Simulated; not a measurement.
# Optical response of a layer of ZrCl (model structure)

Wanted: the polarisability per area and the absorbance of a ZrCl (model structure) sheet. The structure is a model built here, which may or may not match a known phase.

Calculated with an electronic-structure code; DFT, PBE, plane-wave PAW, default files, scalar-relativistic, independent-particle optical response without local fields.

This is a report of a sequence of runs, with most program output left out.

### 1. The starting structure

The cell holds 4 atoms: 2 Zr and 2 Cl. Cell: a = 3.265 Å, b = 3.265 Å, c = 35.786 Å, α = 90.0°, β = 90.0°, γ = 120.0°. All Br replaced by Cl in a single layer of ZrBr. Vacuum lies along c. The height across the vacuum is the one that the program set for its solve, not the one typed.

### 2. Relaxation

The structure was built or cut out here, so it is relaxed before any spectrum is computed.

This step: DFT, PBE, plane-wave PAW, default files, scalar-relativistic, relaxation.

Input file input.yaml:

```yaml
crystal:
  lattice:
    - [3.2646886, 0.0, 0.0]
    - [-1.63234431, 2.82730327, 0.0]
    - [0.0, 0.0, 22.34130055]
  atoms:
    - { symbol: Zr, position: [0.0, 0.0, 0.55217765] }
    - { symbol: Zr, position: [0.33333333, 0.66666667, 0.44782235] }
    - { symbol: Cl, position: [0.0, 0.0, 0.36587472] }
    - { symbol: Cl, position: [0.33333333, 0.66666667, 0.63412528] }
  periodic: [true, true, false]
kpoints:
  mp_grid: { grid: [9, 9, 1] }
scf:
  occupations: { method: fermi_dirac, width: 0.05 }
hamiltonian:
  xc: pbe
  pseudopotentials: { kind: paw }
output:
  forces: true
  stress: true
relax:
  f_tol: 0.02
  max_steps: 50
  cell: {}
```

Started as:

```bash
$ dft run input.yaml --threads 4 --pin off --max-ram 8192MiB --backend cpu --events-out ev --progress --plain --runs-dir out
```

Elapsed: 6.5 s, on 4 threads of AMD EPYC 9R14 (Zen 4), shared host; peak memory 0.72 GiB.

With the open boundary the program solves in a cell lengthened to 35.8 Å along the normal; volumes below are of that cell.

Step by step:

```csv
step,energy less that of the first step (eV),largest force component (eV/Å),volume (Å³)
1,0.0000,1.5665,330.32
2,-0.0837,1.3587,339.87
3,-0.2193,0.1819,345.08
4,-0.2241,0.0174,349.12
5,-0.2244,0.0135,348.08
6*,-0.2248,0.0133,348.08
```

Relaxation steps marked * repeat the geometry before them on a plane-wave basis chosen anew for their cell, so energy and pressure can jump there.

The run keeps the 12 symmetry operations that it works with, so distortions that break them were not tested.

```csv
cell as run,before,after,change
a (Å),3.265,3.351,+2.7 %
b (Å),3.265,3.351,+2.7 %
```

The atoms that moved most (Å, along periodic axes as changes of fractional coordinates times the final cell, across vacuum about the mean position):

```csv
atom,dx,dy,dz,length
Zr2,0.000,0.000,-0.092,0.092
Zr1,0.000,0.000,0.092,0.092
Cl4,0.000,0.000,0.061,0.061
Cl3,0.000,0.000,-0.061,0.061
```

The relaxed structure:

```xyz
4
Lattice="3.3513 0.0000 0.0000 -1.6757 2.9023 0.0000 0.0000 0.0000 35.7861" Properties=species:S:1:pos:R:3
Zr    0.0000    0.0000   12.4288
Zr    0.0000    1.9349    9.9125
Cl    0.0000    0.0000    8.1129
Cl    0.0000    1.9349   14.2284
```

The relaxation ends with a largest force component of 0.013 eV/Å.

### 3. Ground state and bands

First the ground state: is it a metal or has it a gap?

This step: DFT, PBE, plane-wave PAW, default files, scalar-relativistic, ground state.

The cell differs from the one that the last finished run ended in (c 35.786 → 21.120 Å).

Input file input.yaml:

```yaml
crystal:
  lattice:
    - [3.3513234838, 5.9e-09, 0.0]
    - [-1.675661747, 2.9023312703, 0.0]
    - [0.0, 0.0, 21.12]
  atoms:
    - { symbol: Zr, position: [0.0, 0.0, 0.5595733213] }
    - { symbol: Zr, position: [0.3333333333, 0.6666666667, 0.4404266787] }
    - { symbol: Cl, position: [0.0, 0.0, 0.3552220113] }
    - { symbol: Cl, position: [0.3333333333, 0.6666666667, 0.6447779887] }
kpoints:
  mp_grid: { grid: [9, 9, 1] }
  band_path:
    path:
      - [0.0, 0.0, 0.0]
      - [0.5, 0.0, 0.0]
      - [0.33333333, 0.33333333, 0.0]
      - [0.0, 0.0, 0.0]
    npoints: 20
scf:
  occupations: { method: fermi_dirac, width: 0.05 }
  n_extra_bands: 8
hamiltonian:
  xc: pbe
  pseudopotentials: { kind: paw }
output:
  forces: true
  stress: true
  populations: true
  write_bands: true
  write_density: true
  write_potential: true
  elf: true
  volumetric_format: npy
```

Wall time 1.9 s (4 threads); peak memory 0.6 GiB.

This step gave:

| Quantity | Value |
| --- | --- |
| free energy | -10531.6660 eV |
| Fermi energy | 1.872 eV |
| electrons | 38 |
| symmetry operations | 12 |
| gap on the path | 0 eV |

There are states at the Fermi level within the smearing, so the occupations stay smeared and the carriers get a Drude term. The cell is left with forces up to 0.01 eV/Å after its relaxation.

Electronic bands along the path, in eV, zero at the Fermi level; # counts the bands kept:

```csv
point,#6,#7,#8,#9,#10,#11,#12,#13
Γ,-3.70,-2.37,-1.50,0.67,0.80,0.80,1.06,1.06
halfway,-4.03,-2.00,-1.09,-0.29,0.02,1.31,1.85,2.23
M,-4.32,-1.64,-1.32,-1.13,0.77,1.63,3.57,3.71
halfway,-4.91,-1.32,-1.06,-0.98,0.81,1.30,3.20,3.39
K,-5.13,-1.31,-0.68,-0.68,0.93,1.05,3.32,3.40
halfway,-4.31,-1.86,-0.81,-0.46,-0.04,1.02,2.15,2.16
Γ,-3.70,-2.37,-1.50,0.67,0.80,0.80,1.06,1.06
```

Valence density in the ca plane at fractional y = 0.667, with atoms of Zr and Cl within 0.2 Å of it. It is the smooth field of the valence electrons, not physical close to the nuclei.

Ten steps, logarithmic in the rise over the least value, from '0' (0.0 e/Å³) to '9' (3.8 e/Å³), each cell a mean:
```
00000000000000001345554333333456543333210000
00000000000000001355554333333456643322110000
00000000000000001245544444433345544444320000
00000000000000001233444677643344445676531000
00000000000000000122336999854333346788752100
00000000000000000012247999964333357867853100
00000000000000000112237999964333347877753100
00000000000000000123335798743333345777642000
00000000000000001234444555433344444555421000
```
Atoms in or near the plane, at fractional coordinates: Zr at (0.44, 0.33), Cl at (0.64, 0.33).

ELF in the ca plane at fractional y = 0.667, with atoms of Zr and Cl within 0.2 Å of it. It is the smooth field of the valence electrons, not physical close to the nuclei.

Ten even steps from '0' (0.00) to '9' (0.89), each cell a mean:
```
00000000000000014688873112453123311222100000
00000000000000024789874123553124420111000000
00000000000000013578862112233222212566531000
00000000000000001245421466313432126999975200
00000000000000000011114878723663248989997410
00000000000000000000017834843785258746998420
00000000000000000000016856833774258867997410
00000000000000000123312788523542137999986310
00000000000000002467641233223322114788753100
```
Atoms in or near the plane, at fractional coordinates: Zr at (0.44, 0.33), Cl at (0.64, 0.33).

### 4. Spectrum

The spectrum is a sum over vertical transitions between filled and empty bands at the fixed density, so many empty bands are needed.

This step: DFT, PBE, plane-wave PAW, default files, scalar-relativistic, independent-particle optical response without local fields.

input.yaml, the sections that differ from step 3:

```yaml
kpoints:
  mp_grid: { grid: [12, 12, 1] }
scf:
  occupations: { method: fermi_dirac, width: 0.05 }
output:
  optics:
    e_range: [0, 10]
    de: 0.05
    sigma: 0.1
    drude_damping: 0.03
    nscf_kmesh: { grid: [21, 21, 1] }
    bands: { spectra_wanted_up_to: 10 }
# crystal, hamiltonian: as in step 3
```

The job ended after 29 s (4 threads; peak memory 1.5 GiB).

This step gave:

```
strongest absorbance peak                           : 7.969 eV
peak absorbance                                     : 17.34 %
bands summed                                        : 56
spectra valid up to                                 : 15.50 eV
program's estimate of the k-sum error in Im epsilon : 0.41 %
electrons in the f-sum                              : 29.49
```

The absorbance of the free sheet, E ∥ x or y has structure finer than the step of the table below, so its rows give means over 0.25 eV, whole bins alone (the curve runs from 0.3 to 10 eV). Peaks (eV: height): 1.100: 12.6, 1.850: 16.9, 4.200: 16.9, 5.600: 13.5, 7.500: 16.1, 7.950: 17.3, 8.700: 16.5.

Absorbance of the free sheet, E ∥ x or y against photon energy; means over each step:

photon energy (eV), absorbance of the free sheet, E ∥ x or y (%) and a bar from the least value:
```
     0.50        3.1 
     0.75        5.3 #####
     1.00       10.5 #################
     1.25        9.8 ###############
     1.50       10.3 ################
     1.75       13.9 #########################
     2.00       12.2 #####################
     2.25        8.1 ###########
     2.50        5.8 ######
     2.75        6.2 #######
     3.00        6.5 ########
     3.25        5.2 #####
     3.50        4.6 ###
     3.75        8.4 ############
     4.00       12.7 ######################
     4.25       16.1 #############################
     4.50       12.6 ######################
     4.75       10.2 ################
     5.00       11.1 ##################
     5.25       12.1 ####################
     5.50       12.5 #####################
     5.75       10.5 #################
     6.00        4.8 ####
     6.25        4.1 ##
     6.50        5.5 #####
     6.75        6.3 #######
     7.00       10.2 ################
     7.25       12.4 #####################
     7.50       15.5 ############################
     7.75       14.8 ###########################
     8.00       16.3 ##############################
     8.25       12.5 #####################
     8.50       14.4 ##########################
     8.75       16.1 #############################
     9.00       14.0 #########################
     9.25       12.0 ####################
     9.50       10.0 ################
     9.75       10.1 ################
```

The Im polarisability per area, E ∥ x or y has structure finer than the step of the table below, so its rows give means over 0.25 eV, whole bins alone (the curve runs from 0.3 to 10 eV). Peaks (eV: height): 1.050: 21.1, 1.850: 17.5, 4.200: 7.69, 7.950: 4.17.

Table of Im polarisability per area, E ∥ x or y by photon energy; means over each step:

```csv
photon energy (eV),"Im polarisability per area, E ∥ x or y (Å)"
0.50,10.1
0.75,11.6
1.00,18.4
1.25,14.0
1.50,12.0
1.75,14.6
2.00,11.2
2.25,6.23
2.50,3.90
2.75,3.81
3.00,3.62
3.25,2.69
3.50,2.16
3.75,3.85
4.00,5.74
4.25,7.16
4.50,5.07
4.75,3.76
5.00,3.95
5.25,4.15
5.50,4.11
5.75,3.25
6.00,1.32
6.25,1.08
6.50,1.39
6.75,1.57
7.00,2.56
7.25,3.10
7.50,3.89
7.75,3.56
8.00,3.88
8.25,2.75
8.50,3.14
8.75,3.48
9.00,2.87
9.25,2.33
9.50,1.85
9.75,1.82
```

Table of Re polarisability per area, E ∥ x or y by photon energy:

photon energy (eV), Re polarisability per area, E ∥ x or y (Å) and a bar from the least value:
```
      0.5       -4.8 ###
      1.0        9.1 ##############################
      1.5        4.2 ####################
      2.0       -6.2 
      2.5       -1.6 #########
      3.0        0.1 ############
      3.5        2.1 ################
      4.0        3.8 ####################
      4.5       -1.2 ##########
      5.0        0.5 #############
      5.5       -0.6 ###########
      6.0       -1.3 ##########
      6.5        0.7 ##############
      7.0        1.5 ###############
      7.5        0.8 ##############
      8.0       -0.4 ###########
      8.5        0.1 ############
      9.0       -1.4 #########
      9.5       -1.0 ##########
     10.0       -0.5 ###########
```

### 5. Summary of results

```
gap on the path           : 0 eV
strongest absorbance peak : 7.97 eV
peak absorbance           : 17.3 %
```

In words: At this level (PBE, independent particles) the ZrCl sheet is metallic or nearly so and absorbs 8.4 % of green light at normal incidence. In the base run the highest peak of the absorbance, the carriers’ rise at the lowest energies apart, is 17.3 % of normally incident light, at 7.97 eV (E ∥ x, up to 10 eV). The carriers' damping of 0.03 eV is typed, not computed; it shapes the response at the lowest energies. The run has no spin polarisation; magnetic order or correlation, untested here, could change the spectrum. In the base run the cell is 21.1 Å high, and the in-plane polarisability is (ε − 1) times that height over 4π; a run in another cell uses its own height. The Fermi-Dirac width of 0.05 eV acts as an electron temperature of 580 K in the carriers' term.

[Logs are printed without paths, hosts, clocks, repeated set-up lines and the standing remarks that a program may print on its own settings, such as how far it seeks lower states.]

[Hosts, paths, dates, database ids (printed as entryN), source tags and the programs' standing remarks are cut or masked in the printed files.]
